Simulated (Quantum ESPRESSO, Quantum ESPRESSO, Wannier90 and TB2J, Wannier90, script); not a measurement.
## TiAu: a test of exchange couplings that could not be completed

Aim: exchange couplings of TiAu from a Wannier model, and a test of them on the energies of other orders.

Program: Quantum ESPRESSO, Wannier90 and TB2J. Level of theory: PBE, plane waves, collinear spins. Results are calculated unless marked as measured.

## 1. The starting structure

The structure is orthorhombic, space group Pmma (No. 51). The conventional cell has a = 4.615 Å, b = 2.955 Å, c = 4.948 Å, α = 90.00°, β = 90.00°, γ = 90.00°. Nearest to Ti lie 8 Au at 2.83 to 2.90 Å and 4 Ti at 2.91 to 2.96 Å. Au has 8 Ti at 2.83 to 2.90 Å and 4 Au at 2.89 to 2.96 Å nearest. Farther neighbours are not listed.

The cell is taken from the Materials Project. The cell comes from a database of computed structures and need not be a phase that has been made.

## 2. The magnetic state

Isotropic couplings come from the two spin channels of a collinear state, so this run has no spin–orbit coupling. It also sets the energy scale for the windows.

Starting order: parallel moments.

The input, scf.in:

```
&control
  calculation = 'scf', prefix = 'w', outdir = './tmp', pseudo_dir = './pseudo'
/
&system
  ibrav = 0, nat = 4, ntyp = 2
  ecutwfc = 76
  occupations = 'smearing', smearing = 'fd', degauss = 0.003675
  nbnd = 55
  nspin = 2
  starting_magnetization(1) = 0.125
/
&electrons
  conv_thr = 1e-09, mixing_beta = 0.2, mixing_mode = 'plain', electron_maxstep = 100
/
CELL_PARAMETERS angstrom
 4.61507137 0.00000000 0.00000000
 0.00000000 2.95519440 0.00000000
 0.00000000 0.00000000 4.94751300
ATOMIC_SPECIES
 Ti 1.0 Ti.upf
 Au 1.0 Au.upf
ATOMIC_POSITIONS crystal
 Ti 0.25000000 0.00000000 0.82019051
 Ti 0.75000000 0.00000000 0.17980949
 Au 0.25000000 0.50000000 0.32411048
 Au 0.75000000 0.50000000 0.67588952
K_POINTS automatic
 4 6 4 0 0 0
```

Launch:

```bash
$ OMP_NUM_THREADS=1 mpirun -n 4 pw.x -nk 4 -in scf.in > scf.out
```

The log of the run:

```text
[excerpt: banner, timings and solver notes left out]
Program PWSCF v.7.5 starts
     bravais-lattice index     =            0
     lattice parameter (alat)  =       8.7212  a.u.
     unit-cell volume          =     455.3528 (a.u.)^3
     number of atoms/cell      =            4
     number of atomic types    =            2
     number of electrons       =        62.00
     number of Kohn-Sham states=           55
     kinetic-energy cutoff     =      76.0000  Ry
     charge density cutoff     =     304.0000  Ry
     scf convergence threshold =      1.0E-09
     mixing beta               =       0.2000
     number of iterations used =            8  plain     mixing
     Exchange-correlation= PBE
                           (   1   4   3   4   0   0   0)
     celldm(1)=   8.721221  celldm(2)=   0.000000  celldm(3)=   0.000000
     celldm(4)=   0.000000  celldm(5)=   0.000000  celldm(6)=   0.000000
     crystal axes: (cart. coord. in units of alat)
               a(1) = (   1.000000   0.000000   0.000000 )
               a(2) = (   0.000000   0.640336   0.000000 )
               a(3) = (   0.000000   0.000000   1.072034 )
     reciprocal axes: (cart. coord. in units 2 pi/alat)
               b(1) = (  1.000000  0.000000  0.000000 )
               b(2) = (  0.000000  1.561681  0.000000 )
               b(3) = (  0.000000  0.000000  0.932806 )
     PseudoPot. # 1 for Ti read from file:
     ./pseudo/Ti.upf
     Pseudo is Norm-conserving + core correction, Zval = 12.0
     Generated using ONCVPSP code by D. R. Hamann
     PseudoPot. # 2 for Au read from file:
     ./pseudo/Au.upf
     Pseudo is Norm-conserving + core correction, Zval = 19.0
     Generated using ONCVPSP code by D. R. Hamann
     atomic species   valence    mass     pseudopotential
     Ti               12.00     1.00000     Ti( 1.00)
     Au               19.00     1.00000     Au( 1.00)
     Starting magnetic structure
     atomic species   magnetization
     Ti              0.125
     Au              0.000
      8 Sym. Ops., with inversion, found ( 4 have fractional translation)
   Cartesian axes
     site n.     atom                  positions (alat units)
         1        Ti     tau(   1) = (   0.2500000   0.0000000   0.8792720  )
         2        Ti     tau(   2) = (   0.7500000   0.0000000   0.1927619  )
         3        Au     tau(   3) = (   0.2500000   0.3201678   0.3474574  )
[... cut ...]
    13.5781  13.5781  16.4195  16.4195  16.5839  16.5839  16.9708  16.9708
    18.8137  18.8137  20.3921  20.3921  20.7489  20.7489  22.1001  22.1001
    24.9390  24.9390  27.0165  27.0165  27.9367  27.9367  28.2255  28.2255
    32.7887  32.7887  33.2678  33.2678  37.5418  37.5418  37.6267
          k =-0.5000-0.7808 0.2332 (  5112 PWs)   bands (ev):
   -88.6628 -88.6628 -40.0165 -40.0165 -39.9875 -39.9875 -39.9571 -39.9571
   -39.0182 -39.0182 -15.4281 -15.4281 -15.3918 -15.3918 -15.1886 -15.1886
    11.4153  11.4153  11.8315  11.8315  12.5299  12.5299  12.7355  12.7355
    14.0310  14.0310  16.4127  16.4127  17.1430  17.1430  17.3435  17.3435
    18.9416  18.9416  20.2714  20.2714  20.4974  20.4974  21.6593  21.6593
    23.6689  23.6689  26.4722  26.4722  29.1414  29.1414  30.3967  30.3967
    32.2456  32.2456  32.8371  32.8371  37.1822  37.1823  37.3509
          k =-0.5000-0.7808-0.4664 (  5104 PWs)   bands (ev):
   -88.6628 -88.6628 -40.0169 -40.0169 -39.9869 -39.9869 -39.9567 -39.9567
   -39.0189 -39.0189 -15.4267 -15.4267 -15.3933 -15.3933 -15.1855 -15.1855
    11.2628  11.2628  11.6194  11.6194  12.5153  12.5153  12.6242  12.6242
    14.3835  14.3835  16.4278  16.4278  17.7619  17.7619  17.8889  17.8889
    19.0382  19.0382  19.9847  19.9847  20.1397  20.1397  21.2066  21.2066
    22.9882  22.9882  25.9577  25.9577  31.4961  31.4961  31.6940  31.6940
    31.8873  31.8873  32.8025  32.8025  34.4907  34.4907  36.1599
     the Fermi energy is    17.7166 ev
!    total energy              =    -830.34250963 Ry
     estimated scf accuracy    <          8.3E-10 Ry
     smearing contrib. (-TS)   =      -0.00242181 Ry
     internal energy E=F+TS    =    -830.34008782 Ry
     The total energy is F=E-TS. E is the sum of the following terms:
     one-electron contribution =    -265.48683345 Ry
     hartree contribution      =     161.25014639 Ry
     xc contribution           =    -139.15089007 Ry
     ewald contribution        =    -586.95251069 Ry
     total magnetization       =     1.79 Bohr mag/cell
     absolute magnetization    =     1.83 Bohr mag/cell
     convergence has been achieved in  16 iterations
     XML data file, charge density, pseudopotentials, collected wavefunctions
     Called by init_run:
     Called by electrons:
     Called by c_bands:
     Called by *egterg:
     Called by h_psi:
                                        0.00s GPU  (     942 calls)
     General routines
     Parallel routines
=------------------------------------------------------------------------------=
   JOB DONE.
=------------------------------------------------------------------------------=
=------------------------------------------------------------------------------=
   JOB DONE.
=------------------------------------------------------------------------------=
```

The job ended after 1.7 min (4 MPI ranks of Arm Neoverse V2, shared host).

Numbers from this step:

| Quantity | Value |
| --- | --- |
| Fermi energy | 17.72 eV |
| magnetization | 1.79 μB |
| absolute magnetization | 1.83 μB |

Spin moment in the sphere by atom:

| atom | spin moment in the sphere (μB) |
| --- | --- |
| Ti1 | 0.725 |
| Ti2 | 0.725 |
| Au3 | 0.020 |
| Au4 | 0.020 |

The run ends ferromagnetic, in the typed pattern.

## 3. Non-self-consistent run

This interface needs every point of a uniform mesh, without symmetry, and many empty states for the outer window.

The input, nscf.in:

```
&control
  calculation = 'nscf', prefix = 'w', outdir = './tmp', pseudo_dir = './pseudo', verbosity = 'low'
/
&system
  ibrav = 0, nat = 4, ntyp = 2
  ecutwfc = 76
  occupations = 'smearing', smearing = 'fd', degauss = 0.003675
  nbnd = 90
  nspin = 2
  starting_magnetization(1) = 0.125
  nosym = .true., noinv = .true.
/
&electrons
  conv_thr = 1e-09, mixing_beta = 0.2, mixing_mode = 'plain', electron_maxstep = 100, diago_full_acc = .true.
/
CELL_PARAMETERS angstrom
 4.61507137 0.00000000 0.00000000
 0.00000000 2.95519440 0.00000000
 0.00000000 0.00000000 4.94751300
ATOMIC_SPECIES
 Ti 1.0 Ti.upf
 Au 1.0 Au.upf
ATOMIC_POSITIONS crystal
 Ti 0.25000000 0.00000000 0.82019051
 Ti 0.75000000 0.00000000 0.17980949
 Au 0.25000000 0.50000000 0.32411048
 Au 0.75000000 0.50000000 0.67588952
K_POINTS crystal
36
 0.0000000000 0.0000000000 0.0000000000 0.02777778
 0.0000000000 0.0000000000 0.3333333333 0.02777778
 0.0000000000 0.0000000000 0.6666666667 0.02777778
 ... (the rest of the uniform mesh)
```

Launch:

```bash
$ OMP_NUM_THREADS=1 mpirun -n 4 pw.x -nk 4 -in nscf.in > nscf.out
```

The log of the run:

```text
[excerpt: banner, timings and solver notes left out]
[banner, memory and clock lines left out]
     bravais-lattice index     =            0
     lattice parameter (alat)  =       8.7212  a.u.
     unit-cell volume          =     455.3528 (a.u.)^3
     number of atoms/cell      =            4
     number of atomic types    =            2
     number of electrons       =        62.00
     number of Kohn-Sham states=           90
     kinetic-energy cutoff     =      76.0000  Ry
     charge density cutoff     =     304.0000  Ry
[...]
38.5051  39.8797  40.5320  41.3184  41.6396  41.7878  42.3884  43.5918
    43.8692  45.4673  45.8403  46.7138  47.0470  48.1917  48.7416  48.9373
    50.0222  50.5364  50.8348  51.2052  51.9930  52.1719  53.0176  53.9406
    54.4025  54.6608  55.4980  56.0325  57.0712  57.3585  58.3417  58.5240
    59.2115  59.6358
     the Fermi energy is    17.6204 ev
     (compare with:    17.7166 eV, computed in scf)
     XML data file, pseudopotentials, collected wavefunctions
                                        0.00s GPU  (     662 calls)
                                        0.00s GPU  (     662 calls)
```

Wall time 98 s (4 MPI ranks).

## 4. The interface to Wannier90, spin up

Overlaps and projections are written for Wannier90; the same call with spin_component = 'down' serves the other channel.

The input, pw2wan.in:

```
&inputpp
  outdir = './tmp', prefix = 'w', seedname = 'w_up'
  write_mmn = .true., write_amn = .true., spin_component = 'up'
/
```

Launch:

```bash
$ OMP_NUM_THREADS=1 mpirun -n 4 pw2wannier90.x -in pw2wan.in > pw2wannier90_up.out
```

The log of the run:

```text
[excerpt: banner, timings and solver notes left out]
[banner, memory and clock lines left out]
     Reading nscf_save data
     ./tmp/w.save/
     IMPORTANT: XC functional enforced from input :
     Exchange-correlation= PBE
                           (   1   4   3   4   0   0   0)
     Any further DFT definition will be discarded
     Please, verify this is what you really want
     Reading collected, re-writing distributed wavefunctions
      Spin CASE ( up )
  Wannier mode is: standalone
  -----------------
  *** Reading nnkp
  -----------------
[...]
0.250000    0.000000    0.879271  1  2  1    1.000000
[... cut ...]
  Reading data about k-point neighbours
  All neighbours are found
  Opening pp-files
  *** Compute  A projections
  Number of local k points =       72
      71      72
  AMN calculated
  ---------------
  *** Compute  M
  ---------------
  Number of local k points =       72
      71      72
  MMN calculated
  *** Orbital terms are not computed
  *** SHC terms are not computed
  ----------------
  *** Write bands
  ----------------
  *** Plot info is not printed
  *** Parity info is not printed
  ------------
  *** Stop pp
  ------------
     Internal routines:
     Internal routines:
```

Wall time 19 s (4 MPI ranks); 74 s of CPU time.

## 5. Wannier90, spin up

The subspace is chosen for smoothness across the zone with the frozen states kept; with no localisation steps the functions are the projections of the trial orbitals on that subspace.

The input, w_up.win:

```
num_wann = 36
num_bands = 74
exclude_bands = 1-16
dis_win_max = 58.24
dis_froz_max = 19.72
dis_num_iter = 200
dis_conv_tol = 1e-7
dis_mix_ratio = 0.8
num_iter = 0
conv_tol = 1e-6
conv_window = 4
num_print_cycles = 50
guiding_centres = true
write_hr = true
write_xyz = true
begin projections
f=0.250000,0.000000,0.820191:s;p;d
f=0.750000,0.000000,0.179809:s;p;d
f=0.250000,0.500000,0.324110:s;p;d
f=0.750000,0.500000,0.675890:s;p;d
end projections
begin unit_cell_cart
ang
 4.61507137 0.00000000 0.00000000
 0.00000000 2.95519440 0.00000000
 0.00000000 0.00000000 4.94751300
end unit_cell_cart
begin atoms_frac
Ti 0.25000000 0.00000000 0.82019051
Ti 0.75000000 0.00000000 0.17980949
Au 0.25000000 0.50000000 0.32411048
Au 0.75000000 0.50000000 0.67588952
end atoms_frac
mp_grid = 3 4 3
begin kpoints
 0.0000000000 0.0000000000 0.0000000000
 0.0000000000 0.0000000000 0.3333333333
 0.0000000000 0.0000000000 0.6666666667
 ... (the rest of the uniform mesh)
end kpoints
```

Launch:

```bash
$ OMP_NUM_THREADS=1 mpirun -n 4 wannier90.x w_up > wannier90_up.out
```

The log of the run:

```text
[excerpt: banners, tables of k-points and intermediate centres left out]
                                    SYSTEM
                                    ------
                              Lattice Vectors (Ang)
                    a_1     4.615071   0.000000   0.000000
                    a_2     0.000000   2.955194   0.000000
                    a_3     0.000000   0.000000   4.947513
                   Unit Cell Volume:      67.47632  (Ang^3)
                        Reciprocal-Space Vectors (Ang^-1)
                    b_1     1.361449   0.000000   0.000000
[...]
 All done: wannier90 exiting
```

Wannier90's subspace iteration was stopped at its cap, which is common practice; the check of the interpolation is the first test of the model.

Numbers from this step:

- gauge-invariant spread: 26.96 Å²
- diagonal spread: 0.005930 Å²
- off-diagonal spread: 19.29 Å²
- total spread: 46.25 Å²

Interpolated by postw90 (geninterp) along a path through the zone, the model misses the run's bands near the Fermi energy by 13 meV r.m.s. (93 meV at most).

## 6. Wannier90, spin down

w_dn.win is the same file as w_up.win; the overlaps are those of the other spin channel.

Launch:

```bash
$ OMP_NUM_THREADS=1 mpirun -n 4 wannier90.x w_dn > wannier90_dn.out
```

The log of the run:

```text
[excerpt: banners, tables of k-points and intermediate centres left out]
                                    SYSTEM
                                    ------
                              Lattice Vectors (Ang)
                    a_1     4.615071   0.000000   0.000000
                    a_2     0.000000   2.955194   0.000000
                    a_3     0.000000   0.000000   4.947513
                   Unit Cell Volume:      67.47632  (Ang^3)
                        Reciprocal-Space Vectors (Ang^-1)
                    b_1     1.361449   0.000000   0.000000
[...]
 All done: wannier90 exiting
```

Wannier90's subspace iteration was stopped at its cap, which is common practice; the check of the interpolation is the first test of the model.

Read from the output:

* gauge-invariant spread: 27.20 Å²
* diagonal spread: 0.01576 Å²
* off-diagonal spread: 20.15 Å²
* total spread: 47.36 Å²

Interpolated by postw90 (geninterp) along a path through the zone, the model misses the run's bands near the Fermi energy by 15 meV r.m.s. (98 meV at most).

(Part 1 of 2 ends here.)

[Logs and program files are shortened in this print: banners, set-up blocks, solver, clock and traceback lines can be left out without a mark of their own.]

[Logs are printed without paths, hosts, clocks, repeated set-up lines and the standing remarks that a program may print on its own settings, such as how far it seeks lower states.]

[Hosts, paths, dates, database ids (printed as entryN), source tags and the programs' standing remarks are cut or masked in the printed files.]

[Where a cell is said to come from a database of computed structures, the database is the Materials Project.]

[Lattice constants of own cells that a recipe calls measured were typed without a cited source.]
